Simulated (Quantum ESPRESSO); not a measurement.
# Angle-resolved view of the (111) face of fcc Pb (6-atom slab), part 4 of 5

Wanted: the bands by layer, the work function or ionisation potential, and valence spectra of the (111) face of fcc Pb (6-atom slab). Spin–orbit coupling is left out of the bands unless a step names it.

Quantum ESPRESSO 7.5; DFT, PBEsol, plane waves, ultrasoft GBRV pseudopotentials, scalar-relativistic.

So far, work function, upper face (eV): step 5 (planar potential and vacuum level) 3.91.

## (6) Bands by layer

The bands are solved at chosen points on the fixed potential, and their plane-wave coefficients give each state's share by layer.

File bands.in:

```
&control
  calculation = 'bands'
  prefix = 'pes'
  outdir = './tmp'
  pseudo_dir = './pp'
  verbosity = 'high'
/
&system
  ibrav = 0
  nat = 6
  ntyp = 1
  ecutwfc = 40.0
  ecutrho = 200.0
  occupations = 'smearing'
  nbnd = 53
  smearing = 'fd'
  degauss = 0.00367
/
&electrons
  conv_thr = 3.6e-08
  mixing_beta = 0.3
  electron_maxstep = 120
  mixing_mode = 'local-TF'
  diago_full_acc = .true.
/
ATOMIC_SPECIES
Pb 207.2000 pb_pbesol_v1.uspp.F.UPF
CELL_PARAMETERS angstrom
 3.500206660 0.000000000 0.000000000
 1.750103330 3.031266470 0.000000000
 0.000000000 0.000000000 28.289534780
ATOMIC_POSITIONS crystal
Pb 0.000000000 0.000000000 0.750339540
Pb 0.333333330 0.333333330 0.653950840
Pb 0.666666670 0.666666670 0.550511730
Pb 0.000000000 0.000000000 0.449488260
Pb 0.333333330 0.333333330 0.346049160
Pb 0.666666670 0.666666670 0.249660460
K_POINTS crystal
48
 -0.33333333 0.33333333 0.00000000 1
 -0.36666667 0.31666667 0.00000000 1
 -0.40000000 0.30000000 0.00000000 1
 -0.43333333 0.28333333 0.00000000 1
 -0.46666667 0.26666667 0.00000000 1
 0.50000000 0.25000000 0.00000000 1
 ! [... 40 more points ...]
 -0.36666667 0.26666667 0.00000000 1
 -0.35000000 0.30000000 0.00000000 1
```

On the command line:

```sh
OMP_NUM_THREADS=1 mpirun -n 4 pw.x -nk 4 -in bands.in > bands.out
```

Output:

```text
[banner, memory and clock lines left out]
Program PWSCF v.7.5 starts

          URL

     Atomic positions and unit cell read from directory:
     ./tmp/pes.save/

     Message from routine setup:
     using ibrav=0 with symmetry is DISCOURAGED, use correct ibrav instead

     G-vector sticks info

     bravais-lattice index     =            0
     lattice parameter (alat)  =       6.6144  a.u.
     unit-cell volume          =    2025.5371 (a.u.)^3
     number of atoms/cell      =            6
     number of atomic types    =            1
     number of electrons       =        84.00
     number of Kohn-Sham states=           53
     kinetic-energy cutoff     =      40.0000  Ry
     charge density cutoff     =     200.0000  Ry
     Exchange-correlation= SLA  PW   PSX  PSC
                           (   1   4  10   8   0   0   0)

     celldm(1)=   6.614432  celldm(2)=   0.000000  celldm(3)=   0.000000
     celldm(4)=   0.000000  celldm(5)=   0.000000  celldm(6)=   0.000000

     crystal axes: (cart. coord. in units of alat)
               a(1) = (   1.000000   0.000000   0.000000 )
               a(2) = (   0.500000   0.866025   0.000000 )
               a(3) = (   0.000000   0.000000   8.082247 )

     reciprocal axes: (cart. coord. in units 2 pi/alat)
               b(1) = (  1.000000 -0.577351  0.000000 )
               b(2) = (  0.000000  1.154701  0.000000 )
               b(3) = (  0.000000  0.000000  0.123728 )

     PseudoPot. # 1 for Pb read from file:
     ./pp/pb_pbesol_v1.uspp.F.UPF
     Pseudo is Ultrasoft + core correction, Zval = 14.0
     Generated by new atomic code, or converted to UPF format
     Using radial grid of  899 points,  6 beta functions with:
                l(1) =   0
                l(2) =   0
                l(3) =   1
                l(4) =   1
                l(5) =   2
                l(6) =   2
     Q(r) pseudized with  6 coefficients,  rinner =    1.000   1.000   1.000
                                                       1.000   1.000

     atomic species   valence    mass     pseudopotential
     Pb               14.00   207.20000     Pb( 1.00)

     12 Sym. Ops., with inversion, found ( 6 have fractional translation)

                                    s                        frac. trans.

      isym =  1     identity

 cryst.   s( 1) = (     1          0          0      )
                  (     0          1          0      )
                  (     0          0          1      )

 cart.    s( 1) = (  1.0000000  0.0000000  0.0000000 )
                  (  0.0000000  1.0000000  0.0000000 )
                  (  0.0000000  0.0000000  1.0000000 )

      isym =  2     180 deg rotation - cart. axis [1,0,0]

 cryst.   s( 2) = (     1          0          0      )    f =(  0.3333333 )
                  (     1         -1          0      )       (  0.3333333 )
                  (     0          0         -1      )       (  0.0000000 )

 cart.    s( 2) = (  1.0000000  0.0000000  0.0000000 )    f =(  0.5000000 )
                  (  0.0000000 -1.0000000  0.0000000 )       (  0.2886750 )
                  (  0.0000000  0.0000000 -1.0000000 )       (  0.0000000 )

      isym =  3     120 deg rotation - cryst. axis [0,0,1]

 cryst.   s( 3) = (    -1          1          0      )
                  (    -1          0          0      )
                  (     0          0          1      )

 cart.    s( 3) = ( -0.5000000 -0.8660258  0.0000000 )
                  (  0.8660250 -0.5000000  0.0000000 )
                  (  0.0000000  0.0000000  1.0000000 )

      isym =  4     120 deg rotation - cryst. axis [0,0,-1]

 cryst.   s( 4) = (     0         -1          0      )
                  (     1         -1          0      )
                  (     0          0          1      )

 cart.    s( 4) = ( -0.5000000  0.8660258  0.0000000 )
                  ( -0.8660250 -0.5000000  0.0000000 )
                  (  0.0000000  0.0000000  1.0000000 )

      isym =  5     180 deg rotation - cryst. axis [0,1,0]

 cryst.   s( 5) = (     0         -1          0      )    f =(  0.3333333 )
                  (    -1          0          0      )       (  0.3333333 )
                  (     0          0         -1      )       (  0.0000000 )

 cart.    s( 5) = ( -0.5000000 -0.8660258  0.0000000 )    f =(  0.5000000 )
                  ( -0.8660250  0.5000000  0.0000000 )       (  0.2886750 )
                  (  0.0000000  0.0000000 -1.0000000 )       (  0.0000000 )

      isym =  6     180 deg rotation - cryst. axis [1,1,0]

 cryst.   s( 6) = (    -1          1          0      )    f =(  0.3333333 )
                  (     0          1          0      )       (  0.3333333 )
                  (     0          0         -1      )       (  0.0000000 )

 cart.    s( 6) = ( -0.5000000  0.8660258  0.0000000 )    f =(  0.5000000 )
                  (  0.8660250  0.5000000  0.0000000 )       (  0.2886750 )
                  (  0.0000000  0.0000000 -1.0000000 )       (  0.0000000 )

      isym =  7     inversion

 cryst.   s( 7) = (    -1          0          0      )    f =(  0.3333333 )
                  (     0         -1          0      )       (  0.3333333 )
                  (     0          0         -1      )       (  0.0000000 )

 cart.    s( 7) = ( -1.0000000 -0.0000000  0.0000000 )    f =(  0.5000000 )
                  (  0.0000000 -1.0000000  0.0000000 )       (  0.2886750 )
                  (  0.0000000  0.0000000 -1.0000000 )       (  0.0000000 )

      isym =  8     inv. 180 deg rotation - cart. axis [1,0,0]

 cryst.   s( 8) = (    -1          0          0      )
                  (    -1          1          0      )
                  (     0          0          1      )

 cart.    s( 8) = ( -1.0000000 -0.0000000  0.0000000 )
                  (  0.0000000  1.0000000  0.0000000 )
                  (  0.0000000  0.0000000  1.0000000 )

      isym =  9     inv. 120 deg rotation - cryst. axis [0,0,1]

 cryst.   s( 9) = (     1         -1          0      )    f =(  0.3333333 )
                  (     1          0          0      )       (  0.3333333 )
                  (     0          0         -1      )       (  0.0000000 )

 cart.    s( 9) = (  0.5000000  0.8660258  0.0000000 )    f =(  0.5000000 )
                  ( -0.8660250  0.5000000  0.0000000 )       (  0.2886750 )
                  (  0.0000000  0.0000000 -1.0000000 )       (  0.0000000 )

      isym = 10     inv. 120 deg rotation - cryst. axis [0,0,-1]

 cryst.   s(10) = (     0          1          0      )    f =(  0.3333333 )
                  (    -1          1          0      )       (  0.3333333 )
                  (     0          0         -1      )       (  0.0000000 )

[...]
negative rho (up, down):  1.046E-01 0.000E+00
     Starting wfcs are   54 randomized atomic wfcs

     Band Structure Calculation
     Davidson diagonalization with overlap

     Computing kpt #:     1  of    12 on this pool

     Computing kpt #:     2  of    12 on this pool

     Computing kpt #:     3  of    12 on this pool

     Computing kpt #:     4  of    12 on this pool

     Computing kpt #:     5  of    12 on this pool

     Computing kpt #:     6  of    12 on this pool

     Computing kpt #:     7  of    12 on this pool

     Computing kpt #:     8  of    12 on this pool

     Computing kpt #:     9  of    12 on this pool

     Computing kpt #:    10  of    12 on this pool

     Computing kpt #:    11  of    12 on this pool

     Computing kpt #:    12  of    12 on this pool

     ethr =  4.29E-11,  avg # of iterations =101.6

     End of band structure calculation

          k =-0.3333 0.5774 0.0000 (  8616 PWs)   bands (ev):

   -11.8429 -11.8396 -11.8395 -11.8127 -11.8127 -11.7908 -11.7643 -11.7446
   -11.7446 -11.6935 -11.6934 -11.6864 -11.6790 -11.6580 -11.6580 -11.6496
   -11.6466 -11.6393 -11.6333 -11.6333 -11.6188 -11.6188 -11.5959 -11.5958
   -11.5490 -11.5490 -11.5317 -11.5317 -11.5201 -11.5087  -1.9755  -1.9682
    -1.9518  -1.9518  -1.8375  -1.8375   2.7453   2.7453   2.7542   3.1667
     3.1667   3.3650   4.0000   4.1261   4.1261   4.8914   4.9897   4.9897
     7.4835   7.4835   7.7084   8.3633   8.3633

          k =-0.3667 0.5774 0.0000 (  8647 PWs)   bands (ev):

   -11.8471 -11.8433 -11.8311 -11.8142 -11.8127 -11.7885 -11.7663 -11.7479
   -11.7449 -11.7058 -11.7045 -11.6845 -11.6702 -11.6663 -11.6608 -11.6548
   -11.6443 -11.6356 -11.6348 -11.6205 -11.6189 -11.6160 -11.5965 -11.5920
   -11.5509 -11.5476 -11.5333 -11.5296 -11.5166 -11.5060  -2.1687  -2.0915
    -1.9815  -1.8594  -1.7784  -1.7660   2.6122   2.6610   2.9805   3.0559
     3.1720   3.5713   3.7474   4.1656   4.3407   4.7075   5.1953   5.2144
     7.1276   7.6043   7.9050   8.1536   8.3418

          k =-0.4000 0.5774 0.0000 (  8645 PWs)   bands (ev):

   -11.8507 -11.8464 -11.8231 -11.8175 -11.8110 -11.7836 -11.7712 -11.7525
   -11.7498 -11.7197 -11.7188 -11.6934 -11.6839 -11.6728 -11.6602 -11.6528
   -11.6427 -11.6369 -11.6313 -11.6107 -11.6104 -11.6093 -11.5931 -11.5897
   -11.5552 -11.5445 -11.5324 -11.5283 -11.5079 -11.4986  -2.4362  -2.3109
[...]
6.7239   7.5100   8.1063   8.1744   8.2751

          k =-0.4333 0.5774 0.0000 (  8635 PWs)   bands (ev):

[...]
6.3844   7.2362   8.1335   8.2288   8.4718

          k =-0.4667 0.5774 0.0000 (  8637 PWs)   bands (ev):

[...]
6.3532   6.9568   7.9598   8.3594   8.7595

          k = 0.5000 0.0000 0.0000 (  8647 PWs)   bands (ev):

[...]
6.6998   6.7623   7.7812   8.4418   9.0335

          k = 0.4667-0.0000 0.0000 (  8659 PWs)   bands (ev):

[...]
7.0793   7.1317   7.6702   8.4563   9.2699

          k = 0.4333 0.0000 0.0000 (  8661 PWs)   bands (ev):

[...]
7.4028   7.5671   7.7895   8.4181   9.4345

          k = 0.4000 0.0000 0.0000 (  8675 PWs)   bands (ev):

[...]
7.6811   7.9329   8.1824   8.4245   9.4934

          k = 0.3667-0.0000 0.0000 (  8653 PWs)   bands (ev):

[...]
8.0439   8.0854   8.6623   8.7188   9.4482

          k = 0.3333 0.0000 0.0000 (  8637 PWs)   bands (ev):

[...]
8.4449   8.5754   9.1616   9.1809   9.3654

          k = 0.3000 0.0000 0.0000 (  8633 PWs)   bands (ev):

[...]
8.7585   9.1092   9.3448   9.6628   9.6851

          k = 0.2667-0.0000 0.0000 (  8655 PWs)   bands (ev):

[...]
8.9087   9.5789   9.6225   9.8530   9.8619

          k = 0.2333 0.0000 0.0000 (  8671 PWs)   bands (ev):

[...]
9.3716   9.5967   9.6800  10.1457  10.2133

          k = 0.2000 0.0000 0.0000 (  8689 PWs)   bands (ev):

[...]
9.5068   9.5425   9.9083  10.5736  10.6942

          k = 0.1667-0.0000 0.0000 (  8703 PWs)   bands (ev):

[...]
9.6590   9.9904  10.3229  10.9751  11.0113

          k = 0.1333 0.0000 0.0000 (  8705 PWs)   bands (ev):

[...]
k = 0.1000 0.0000 0.0000 (  8719 PWs)   bands (ev):

[...]
k = 0.0667-0.0000 0.0000 (  8713 PWs)   bands (ev):

[...]
k = 0.0333 0.0000 0.0000 (  8715 PWs)   bands (ev):

[...]
k = 0.0000 0.0000 0.0000 (  8699 PWs)   bands (ev):

[...]
k = 0.0278-0.0160 0.0000 (  8715 PWs)   bands (ev):

[...]
k = 0.0556-0.0321 0.0000 (  8741 PWs)   bands (ev):

[...]
k = 0.0833-0.0481 0.0000 (  8725 PWs)   bands (ev):

[...]
k = 0.1111-0.0642 0.0000 (  8735 PWs)   bands (ev):

[...]
k = 0.1389-0.0802 0.0000 (  8701 PWs)   bands (ev):

[...]
k = 0.1667-0.0962 0.0000 (  8679 PWs)   bands (ev):

[...]
k = 0.1944-0.1123 0.0000 (  8675 PWs)   bands (ev):

[...]
k = 0.2222-0.1283 0.0000 (  8661 PWs)   bands (ev):

[...]
k = 0.2500-0.1443 0.0000 (  8654 PWs)   bands (ev):

[...]
k = 0.2778-0.1604 0.0000 (  8642 PWs)   bands (ev):

[...]
k = 0.3056-0.1764 0.0000 (  8646 PWs)   bands (ev):

[...]
k = 0.3333-0.1925 0.0000 (  8634 PWs)   bands (ev):

[...]
k = 0.3611-0.2085 0.0000 (  8626 PWs)   bands (ev):

[...]
k = 0.3889-0.2245 0.0000 (  8626 PWs)   bands (ev):

[...]
k = 0.4167-0.2406 0.0000 (  8644 PWs)   bands (ev):

[...]
k = 0.4444-0.2566 0.0000 (  8652 PWs)   bands (ev):

[...]
k = 0.4722-0.2726 0.0000 (  8642 PWs)   bands (ev):

[...]
k = 0.5000-0.2887 0.0000 (  8602 PWs)   bands (ev):

[...]
k =-0.4833 0.3175 0.0000 (  8620 PWs)   bands (ev):

[...]
k =-0.4667 0.3464 0.0000 (  8636 PWs)   bands (ev):

[...]
7.8580   8.1027   8.9665   9.1800   9.9479

          k =-0.4500 0.3753 0.0000 (  8644 PWs)   bands (ev):

[...]
7.6066   7.7063   8.6879   8.8304   9.4472

          k =-0.4333 0.4041 0.0000 (  8644 PWs)   bands (ev):

[...]
7.3400   7.3717   8.2589   8.4920   9.1461

          k =-0.4167 0.4330 0.0000 (  8624 PWs)   bands (ev):

[...]
7.0294   7.2782   7.9472   8.0468   9.0739

          k =-0.4000 0.4619 0.0000 (  8632 PWs)   bands (ev):

[...]
6.8467   7.2368   7.5741   8.0137   9.0397

          k =-0.3833 0.4907 0.0000 (  8654 PWs)   bands (ev):

[...]
6.9583   7.0860   7.6811   8.0487   8.9771

          k =-0.3667 0.5196 0.0000 (  8652 PWs)   bands (ev):

[...]
-2.1140  -1.9118  -1.7413  -1.6661   2.2182   2.6494   2.9840   3.0978
     3.2334   3.4391   3.9463   4.3998   4.4779   4.6631   5.3165   5.9271
     7.1426   7.1675   7.8877   8.0791   8.6519

          k =-0.3500 0.5485 0.0000 (  8642 PWs)   bands (ev):

   -11.8513 -11.8352 -11.8350 -11.8160 -11.8113 -11.7885 -11.7662 -11.7490
   -11.7462 -11.7146 -11.6949 -11.6785 -11.6780 -11.6673 -11.6642 -11.6506
   -11.6435 -11.6402 -11.6252 -11.6245 -11.6193 -11.6166 -11.5955 -11.5897
   -11.5490 -11.5479 -11.5340 -11.5285 -11.5173 -11.5070  -2.1024  -2.0796
    -2.0108  -1.8841  -1.7853  -1.7653   2.4759   2.8195   2.9361   2.9951
     3.2562   3.4432   3.8655   4.1491   4.3531   4.7157   4.9871   5.4065
     7.3174   7.3555   7.9591   8.1285   8.4033

     XML data file, pseudopotentials, collected wavefunctions

                                        0.00s GPU  (    1155 calls)
```

The job ended after 3.7 min (4 MPI ranks of Intel Xeon Platinum 8488C (Sapphire Rapids), shared host; 15 min of CPU time).

A(k,E), total over k along the path and E. Zero: Fermi level.

Values in eV⁻¹, 12 rows by 16 columns, each cell a mean:
```
3.3 1.8 2.7 2.8 3.1 1.4 1.0 1.1 2.1 1.9 2.6 2.7 2.6 1.9 2.0 2.7
1.4 1.8 2.7 1.7 2.0 0.2 0.2 0.2 1.1 2.2 1.0 2.1 3.0 3.3 2.9 1.8
0.4 3.0 2.4 2.9 1.5 0.9 1.0 0.9 1.0 1.7 1.2 0.9 1.8 3.0 1.9 0.6
2.7 2.0 2.0 2.4 0.6 0.1 0.1 0.1 0.3 1.6 2.1 1.0 0.5 0.6 2.5 2.2
3.0 2.1 3.1 1.5 0.7 1.0 1.0 1.0 0.9 1.1 2.1 1.3 0.1 0.1 1.4 3.4
4.0 4.0 3.2 1.3 1.0 0.4 0.2 0.2 0.7 1.1 2.3 1.7 1.1 1.4 2.6 3.8
2.8 2.1 0.3 0.6 0.8 0.8 1.0 0.9 0.7 1.0 1.0 2.6 3.0 2.8 2.6 2.7
0.2 0.1 0.1 0.1 0.3 0.9 1.0 1.0 0.7 0.1 0.1 1.1 2.0 2.0 1.2 0.2
0.1 0.1 0.0 0.0 0.0 0.0 0.1 0.1 0.0 0.0 0.0 0.1 0.3 0.2 0.1 0.1
0.1 0.1 0.1 0.0 0.0 0.0 0.0 0.0 0.0 0.0 0.0 0.1 0.1 0.1 0.1 0.1
0.8 1.3 0.5 0.1 0.0 0.0 0.0 0.0 0.0 0.0 0.1 0.6 0.7 0.8 1.0 0.8
5.2 2.4 1.8 1.2 0.2 0.0 0.0 0.0 0.0 0.7 1.6 2.1 2.5 2.9 4.2 5.3
```
Columns: k along the path (Å⁻¹) from 0 to 2.83; rows upwards: E (eV) from -7.7 to 3.18.

A(k,E), top over k along the path and E. Zero: Fermi level.

Ten even steps from '0' (0.00 eV⁻¹) to '9' (1.45 eV⁻¹), each cell a mean:
```
343115413321111223132234313233
421244334211111121112322232324
212242132000000023100233434232
011532231100000112322112343300
003342422122222122210122233210
024312320000000002222211123210
433124310000000001332010002233
332234322210001222223100000333
532353100012221000132100000145
455432220000000001232210000133
544421002100000121022222233555
332100000122222100102333334233
000000001000000010000223322210
000000000011011100000022221000
000000000000000000000001100000
000000000000000000000000000000
000000000000000000000000000000
000000000000000000000000000000
000000000000000000000000000000
111100000000000000000000001111
974321000000000000001334444579
132222100000000000122223334431
```
Columns: k along the path (Å⁻¹) from 0 to 2.83; rows upwards: E (eV) from -7.7 to 3.18.

[end of part 4 of 5]

[Logs are printed without paths, hosts, clocks, repeated set-up lines and the standing remarks that a program may print on its own settings, such as how far it seeks lower states.]

[Hosts, paths, dates, database ids (printed as entryN), source tags and the programs' standing remarks are cut or masked in the printed files.]

[Maps of the electrostatic potential energy from the unnamed code leave out the sawtooth potential of an applied field or a dipole correction, so their vacuum need not be flat; work functions include it.]
